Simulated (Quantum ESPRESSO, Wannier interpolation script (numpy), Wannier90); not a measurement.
# Rh: intrinsic spin Hall effect, part 2 of 2

Aim: the intrinsic spin Hall conductivity of Rh and its change with filling.

Quantum ESPRESSO and Wannier90; PBE, plane waves, spinors with spin–orbit coupling; Wannier interpolation.

So far. Step 2 (SCF on spinors): The run, held to time reversal, converged; its Fermi energy lies at 22.79 eV on this program's zero.

The database entry behind the starting cell differs from later determinations by our own check (an axis about 0.2 % short against later determinations), so it need not match the best structure at ambient conditions.

### Step 7. Check of the interpolation

Level of this step: PBE plane-wave DFT on spinors with spin-orbit coupling, PseudoDojo norm-conserving fully relativistic potentials; Wannier interpolation (Wannier90).

Before any sum the model is held against the path.

Input file w.win:

```
(the same file with)
geninterp = true
```

Launch:

```console
$ OMP_NUM_THREADS=1 postw90.x w > geninterp.out
```

The program printed:

```text
[excerpt: banners, tables of k-points and intermediate centres left out]
                                    SYSTEM
                                    ------
                              Lattice Vectors (Ang)
                    a_1     0.000000   1.897850   1.897850
                    a_2     1.897850   0.000000   1.897850
                    a_3     1.897850   1.897850   0.000000
                   Unit Cell Volume:      13.67148  (Ang^3)
                        Reciprocal-Space Vectors (Ang^-1)
                    b_1    -1.655343   1.655343   1.655343
                    b_2     1.655343  -1.655343   1.655343
                    b_3     1.655343   1.655343  -1.655343
 *----------------------------------------------------------------------------*
 |   Site       Fractional Coordinate          Cartesian Coordinate (Ang)     |
 +----------------------------------------------------------------------------+
 | rh   1   0.00000   0.00000   0.00000   |    0.00000   0.00000   0.00000    |
 *----------------------------------------------------------------------------*
 *-------------------------------- POSTW90 -----------------------------------*
 |  Number of Wannier Functions               :                18             |
 |  Number of electrons per state             :                 1             |
 |  Scissor shift applied to conduction bands :             0.000             |
 |  Number of valence bands                   :       not defined             |
 |  Fermi energy (eV)                         :             0.000             |
 |  Output verbosity (1=low, 5=high)          :                 1             |
 |  Timing Level (1=low, 5=high)              :                 1             |
 |  Optimisation (0=memory, 3=speed)          :                 3             |
[... cut ...]
 |  Global interpolation k-points defined     :                 F             |
 *----------------------------------------------------------------------------*
 *----------------------------------------------------------------------------*
 *------------------------Generic Band Interpolation--------------------------*
 |  Compute Properties at given k-points      :                 T             |
 |  Calculate band gradients                  :                 F             |
 |  Write data into a single file             :                 T             |
 *----------------------------------------------------------------------------*
 *---------------------------------- K-MESH ----------------------------------*
 +----------------------------------------------------------------------------+
 |                    Distance to Nearest-Neighbour Shells                    |
 |                    ------------------------------------                    |
 |          Shell             Distance (Ang^-1)          Multiplicity         |
 |          -----             -----------------          ------------         |
 +----------------------------------------------------------------------------+
 | The b-vectors are chosen automatically                                     |
 | The following shells are used:                       1                     |
 +----------------------------------------------------------------------------+
 |                        Shell   # Nearest-Neighbours                        |
 |                        -----   --------------------                        |
 |                          1               8                                 |
 +----------------------------------------------------------------------------+
 | Completeness relation is fully satisfied [Eq. (B1), PRB 56, 12847 (1997)]  |
 +----------------------------------------------------------------------------+
 |                  b_k Vectors (Ang^-1) and Weights (Ang^2)                  |
 |                  ----------------------------------------                  |
 |            No.         b_k(x)      b_k(y)      b_k(z)        w_b           |
 |            ---        --------------------------------     --------        |
 +----------------------------------------------------------------------------+
 |                           b_k Directions (Ang^-1)                          |
 |                           -----------------------                          |
 |            No.           x           y           z                         |
 |            ---        --------------------------------                     |
 +----------------------------------------------------------------------------+
 Reading restart information from file w.chk :
 written on   at 21:47:29 ... done
 *---------------------------------------------------------------------------*
 |                      Generic Band Interpolation routines                  |
 *---------------------------------------------------------------------------*
 |                                All done.                                  |
 *---------------------------------------------------------------------------*
 All done: postw90 exiting
```

Hardware: 1 MPI rank of Arm Neoverse N1, shared host.

Wannier model against the run's bands. The electronic bands at the labelled points (eV, zero at the Fermi level; # counts the bands kept):

| point | #5 | #6 | #7 | #8 | #9 | #10 | #11 | #12 |
| --- | --- | --- | --- | --- | --- | --- | --- | --- |
| Γ | -3.15 | -3.15 | -2.90 | -2.90 | -0.94 | -0.94 | -0.94 | -0.94 |
| halfway | -2.03 | -2.03 | -1.46 | -1.46 | -1.36 | -1.36 | -0.20 | -0.20 |
| X | 0.56 | 0.56 | 0.94 | 0.94 | 1.20 | 1.20 | 3.76 | 3.76 |
| halfway | -0.35 | -0.35 | 0.20 | 0.20 | 0.91 | 0.91 | 5.58 | 5.58 |
| U | -2.01 | -2.01 | -0.65 | -0.65 | 0.44 | 0.44 | 8.55 | 8.55 |
| halfway | -3.50 | -3.50 | -1.22 | -1.22 | 0.65 | 0.65 | 8.75 | 8.75 |
| K | -2.01 | -2.01 | -0.65 | -0.65 | 0.44 | 0.44 | 8.55 | 8.55 |
| halfway | -2.92 | -2.92 | -1.92 | -1.92 | -1.77 | -1.77 | 0.91 | 0.91 |
| Γ | -3.15 | -3.15 | -2.90 | -2.90 | -0.94 | -0.94 | -0.94 | -0.94 |
| halfway | -2.88 | -2.88 | -2.55 | -2.55 | -0.86 | -0.86 | -0.68 | -0.68 |
| L | -3.00 | -3.00 | 0.55 | 0.55 | 0.72 | 0.72 | 0.76 | 0.76 |

The same for DFT:

| point | #5 | #6 | #7 | #8 | #9 | #10 | #11 | #12 |
| --- | --- | --- | --- | --- | --- | --- | --- | --- |
| Γ | -3.15 | -3.15 | -2.90 | -2.90 | -0.94 | -0.94 | -0.94 | -0.94 |
| X | 0.56 | 0.56 | 0.94 | 0.94 | 1.20 | 1.20 | 3.31 | 3.31 |
| U | -2.04 | -2.04 | -0.65 | -0.65 | 0.45 | 0.45 | 7.94 | 7.94 |
| K | -2.04 | -2.04 | -0.65 | -0.65 | 0.45 | 0.45 | 7.94 | 7.94 |
| Γ | -3.15 | -3.15 | -2.90 | -2.90 | -0.94 | -0.94 | -0.94 | -0.94 |
| L | -3.00 | -3.00 | 0.55 | 0.55 | 0.72 | 0.72 | 0.76 | 0.76 |

Read from the output:

```
miss along the path near the Fermi energy, r.m.s.  : 0.0163 eV
miss along the path near the Fermi energy, largest : 0.1052 eV
```

### Step 8. Sums over the zone

Now the model is summed over the zone. Several meshes show the convergence; the finer ones use the symmetry of the state to skip equivalent points.

A script takes Wannier90's subspace and gauge as they are, with no iterations of its own, and reads the exact spin matrices. Pairs of states closer than 0.02 eV are damped in the spin and orbital sums (the key broadening serves the optics alone). Meshes are rounded to multiples of the Wannier mesh, and the results are averaged over the point group, which imposes its zeros and equalities. 

Input file berry.in:

```
seed = w
model = wannier90
reduce_mesh = true
fermi_energy = 22.79232
temperature = 300
threads = 4
electrons = 9
meshes = 42 42 42  96 96 96  144 144 144
outer_window = 14.64 65.16
frozen_window = 14.64 25.79
broadening = 0.2
```

Launch:

```console
$ python berry.py berry.in
```

The program printed:

```text
Wannier interpolation of Berry-phase quantities

 bands 38, functions 18, k-points 216 (6 6 6), neighbours 8
 states in the outer window: 30 to 36; frozen: 10 to 12
 subspace: Omega_I = 14.1592 A^2 [...]; least singular value of the projections 1.24e-01; [...]; share on the trial orbitals 0.9923
 total spread 23.0786 A^2
   n      centre (A)                     spread (A^2)
   1    0.0000    0.0000    0.0000     1.7042
   2    0.0000    0.0000    0.0000     1.7042
   3    0.0000    0.0000    0.0000     2.1009
   4    0.0000    0.0000    0.0000     2.1009
   5    0.0000    0.0000    0.0000     2.1010
   6    0.0000    0.0000    0.0000     2.1010
[...]
sums are averaged over 96 operations of the point group (48 with time reversal)
 Fermi level of the model for 9 electrons at 300 K: 22.8499 eV (+58 meV from the typed one)
 model ready after 7 s

 anomalous Hall conductivity at the Fermi level (S/cm)
   mesh            T = 0: yz          zx          xy    |  T: yz          zx          xy       seconds   points summed
   42   42   42          0.0         0.0         0.0  |         0.0         0.0         0.0      20.2     74088
   96   96   96          0.0         0.0         0.0  |         0.0         0.0         0.0       8.8     31320
  144  144  144          0.0         0.0         0.0  |         0.0         0.0         0.0      26.6     89208
 mesh 42 42 42: spin Hall z:xy x:yz y:zx    1007.1    1007.1    1007.1; orbital    5447.3    5447.3    5447.3; Nernst   0.000   0.000   0.000
 mesh 96 96 96: spin Hall z:xy x:yz y:zx    1015.0    1015.0    1015.0; orbital    5447.1    5447.1    5447.1; Nernst   0.000   0.000   0.000
 mesh 144 144 144: spin Hall z:xy x:yz y:zx    1016.0    1016.0    1016.0; orbital    5453.5    5453.5    5453.5; Nernst   0.000   0.000   0.000
 largest part removed by the averaging on the shifted mesh 42 42 42 (noise of model and mesh): ahc 0, shc 12, ohc 27

 at the Fermi level, T = 300 K: states below 9.000, density of states 1.273 /eV a cell
[...]
plasma energies xx yy zz (eV):    9.813    9.813    9.813
[...]
spin Hall conductivity ((hbar/e) S/cm); rows current, columns field
   x         0.0        0.0        0.0
             0.0        0.0     1016.0
             0.0    -1016.0        0.0
   y         0.0        0.0    -1016.0
             0.0        0.0        0.0
          1016.0        0.0        0.0
   z         0.0     1016.0        0.0
         -1016.0        0.0        0.0
             0.0        0.0        0.0
 orbital (atom-centred) Hall conductivity ((hbar/e) S/cm); rows current, columns field
   x         0.0        0.0        0.0
             0.0        0.0     5453.5
             0.0    -5453.5        0.0
   y         0.0        0.0    -5453.5
             0.0        0.0        0.0
          5453.5        0.0        0.0
   z         0.0     5453.5        0.0
         -5453.5        0.0        0.0
             0.0        0.0        0.0
[...]
done after 63 s
```

Wall time 63 s (4 threads); peak memory 0.26 GiB; 4 min of CPU time.

Counting electrons on the dense mesh moves the Fermi energy by +58 meV from the typed one; the mesh and smearing of the self-consistent run and the miss of the model all enter. All sums of the script use the moved value.

The model follows the run's bands within 1.5 eV of the Fermi energy to 16 meV r.m.s. and 105 meV at worst, inside the 50 and 400 meV that were set as limits.

On the meshes from coarse to fine the spin Hall component z:xy at 300 K reads 1007, 1015 and 1016 (hbar/e) S/cm. The last step changes it by under 1 %, so at the Fermi energy the sum has settled for this model.

T = 300 K, mesh [144, 144, 144]. The spin Hall conductivity, z:xy = x:yz = y:zx by shift of the Fermi energy, zero at the neutral filling:

| shift of the Fermi energy (eV) | spin Hall conductivity, z:xy = x:yz = y:zx ((hbar/e) S/cm) |
| --- | --- |
| -1.50 | -179 |
| -1.35 | -134 |
| -1.20 | -173 |
| -1.05 | -284 |
| -0.95 | -122 |
| -0.80 | 19.1 |
| -0.65 | 134 |
| -0.50 | 253 |
| -0.35 | 372 |
| -0.20 | 570 |
| -0.05 | 880 |
| 0.00 | 1016 |
| 0.05 | 1157 |
| 0.20 | 1473 |
| 0.35 | 1401 |
| 0.50 | 1361 |
| 0.65 | 1074 |
| 0.80 | 802 |
| 0.95 | 548 |
| 1.05 | 396 |
| 1.20 | 296 |
| 1.35 | 251 |
| 1.50 | 218 |

### Step 9. Spin Hall conductivity by postw90

postw90 gives one component by its own formula, as a check of size and sign.

Input file w.win:

```
(the same file with)
berry = true
berry_task = shc
shc_method = qiao
berry_kmesh = 30 30 30
shc_alpha = 1
shc_beta = 2
shc_gamma = 3
kubo_adpt_smr = false
kubo_smr_fixed_en_width = 0.05
fermi_energy_min = 21.7923
fermi_energy_max = 23.7923
fermi_energy_step = 0.1
```

Launch:

```console
$ OMP_NUM_THREADS=1 mpirun -n 4 postw90.x w > shc.out
```

The program printed:

```text
[excerpt: banners, tables of k-points and intermediate centres left out]
                                    SYSTEM
                                    ------
                              Lattice Vectors (Ang)
                    a_1     0.000000   1.897850   1.897850
                    a_2     1.897850   0.000000   1.897850
                    a_3     1.897850   1.897850   0.000000
                   Unit Cell Volume:      13.67148  (Ang^3)
                        Reciprocal-Space Vectors (Ang^-1)
                    b_1    -1.655343   1.655343   1.655343
                    b_2     1.655343  -1.655343   1.655343
                    b_3     1.655343   1.655343  -1.655343
 *----------------------------------------------------------------------------*
 |   Site       Fractional Coordinate          Cartesian Coordinate (Ang)     |
 +----------------------------------------------------------------------------+
 | rh   1   0.00000   0.00000   0.00000   |    0.00000   0.00000   0.00000    |
 *----------------------------------------------------------------------------*
 *-------------------------------- POSTW90 -----------------------------------*
 |  Number of Wannier Functions               :                18             |
 |  Number of electrons per state             :                 1             |
 |  Scissor shift applied to conduction bands :             0.000             |
 |  Number of valence bands                   :       not defined             |
 |  Fermi energy     :      21 steps from   21.792 to   23.792 eV             |
 |  Output verbosity (1=low, 5=high)          :                 1             |
 |  Timing Level (1=low, 5=high)              :                 1             |
 |  Optimisation (0=memory, 3=speed)          :                 3             |
[... cut ...]
 +----------------------------------------------------------------------------+
 | Completeness relation is fully satisfied [Eq. (B1), PRB 56, 12847 (1997)]  |
 +----------------------------------------------------------------------------+
 |                  b_k Vectors (Ang^-1) and Weights (Ang^2)                  |
 |                  ----------------------------------------                  |
 |            No.         b_k(x)      b_k(y)      b_k(z)        w_b           |
 |            ---        --------------------------------     --------        |
 +----------------------------------------------------------------------------+
 |                           b_k Directions (Ang^-1)                          |
 |                           -----------------------                          |
 |            No.           x           y           z                         |
 |            ---        --------------------------------                     |
 +----------------------------------------------------------------------------+
 Reading restart information from file w.chk :
 written on   at 21:47:29 ... done
 Reading overlaps from w.mmn in get_AA_R
 Reading spin matrices from w.spn in get_SS_R : Created
 Reading spin matrices from w.spn in get_SHC_R : Created
 Reading overlaps from w.mmn in get_SHC_R
 Properties calculated in module  b e r r y
   * Spin Hall Conductivity
     Qiao's SHC (Phys.Rev.B 98.214402)
     Fermi energy scan
 Calculation started
 Interpolation grid: 30 30 30
 Using fixed smearing
       fixed smearing width    0.050 eV
 Output data files related to Spin Hall conductivity:
   * w-shc-fermiscan.dat
 All done: postw90 exiting
```

T = 0 K, mesh [30, 30, 30]. Spin Hall conductivity, z:xy against shift of the Fermi energy, zero at the Fermi energy typed for the model:

| shift of the Fermi energy (eV) | spin Hall conductivity, z:xy ((hbar/e) S/cm) |
| --- | --- |
| -1.000 | -270 |
| -0.900 | -90.8 |
| -0.800 | -303 |
| -0.700 | 29.7 |
| -0.600 | 84.2 |
| -0.500 | 234 |
| -0.400 | 262 |
| -0.300 | 436 |
| -0.200 | 412 |
| -0.100 | 778 |
| 0.000 | 1003 |
| 0.100 | 1349 |
| 0.200 | 935 |
| 0.300 | 1223 |
| 0.400 | 1484 |
| 0.500 | 2478 |
| 0.600 | 1914 |
| 0.700 | 1119 |
| 0.800 | 675 |
| 0.900 | 611 |
| 1.000 | 473 |

The scan is centred on the Fermi energy typed for the model. At zero temperature and on this coarse mesh it is a rough check: at zero shift it gives 1003, and the dense sum at 300 K gave 1016 for this component, at a Fermi energy moved by +58 meV. The two also damp close pairs of states differently (0.05 and 0.02 eV), which matters where spin–orbit splittings are that small.

### Step 10. Size in conductance quanta

The volume an atom is 13.67 Å³, and its cube root, d = 2.39 Å, serves as a length scale. One conductance quantum over that length gives (e²/h)/d = 3.874×10⁻⁵ S / 2.39×10⁻⁸ cm = 1621 S/cm. The computed 1016 (ħ/e) × S/cm is 0.63 of that. For a sample with a resistivity of 50 μΩ cm (σ = 2×10⁴ S/cm, a value assumed for the example) the spin Hall angle, θ = (2e/ħ) σ_s/σ, would be 2 × 1016/20000 = 10 %; authors who leave out the factor 2 quote half of that.

### Step 11. What came out

| Quantity | Value |
| --- | --- |
| spin Hall conductivity z:xy (spin:current,field) at 300 K | 1016 (hbar/e) S/cm |
| Wannier functions | 18, miss along the path 16 meV r.m.s. near the Fermi energy |

What this shows: The spin Hall conductivity z:xy is 1016 (hbar/e) S/cm, a sizeable value. Within ±1.0 eV this spin Hall component is largest in size, about 1480, with the Fermi energy shifted by 0.25 eV, and it changes sign in that range; away from zero shift the mesh wasn't checked. Along the transition series the intrinsic spin Hall conductivity tends to be negative up to about seven s and d electrons an atom and positive beyond, following the sign of L·S. This crystal has 9, and its sign follows the trend. Only the intrinsic part is computed; wherever there are carriers, scattering adds side-jump and skew parts of either sign.

[Logs and program files are shortened in this print: banners, set-up blocks, solver, clock and traceback lines can be left out without a mark of their own.]

[Logs are printed without paths, hosts, clocks, repeated set-up lines and the standing remarks that a program may print on its own settings, such as how far it seeks lower states.]

[Hosts, paths, dates, database ids (printed as entryN), source tags and the programs' standing remarks are cut or masked in the printed files.]

[Where a cell is said to come from a database of computed structures, the database is the Materials Project.]

[Lattice constants of own cells that a recipe calls measured were typed without a cited source.]

[This study's Quantum ESPRESSO runs used version 7.5.]
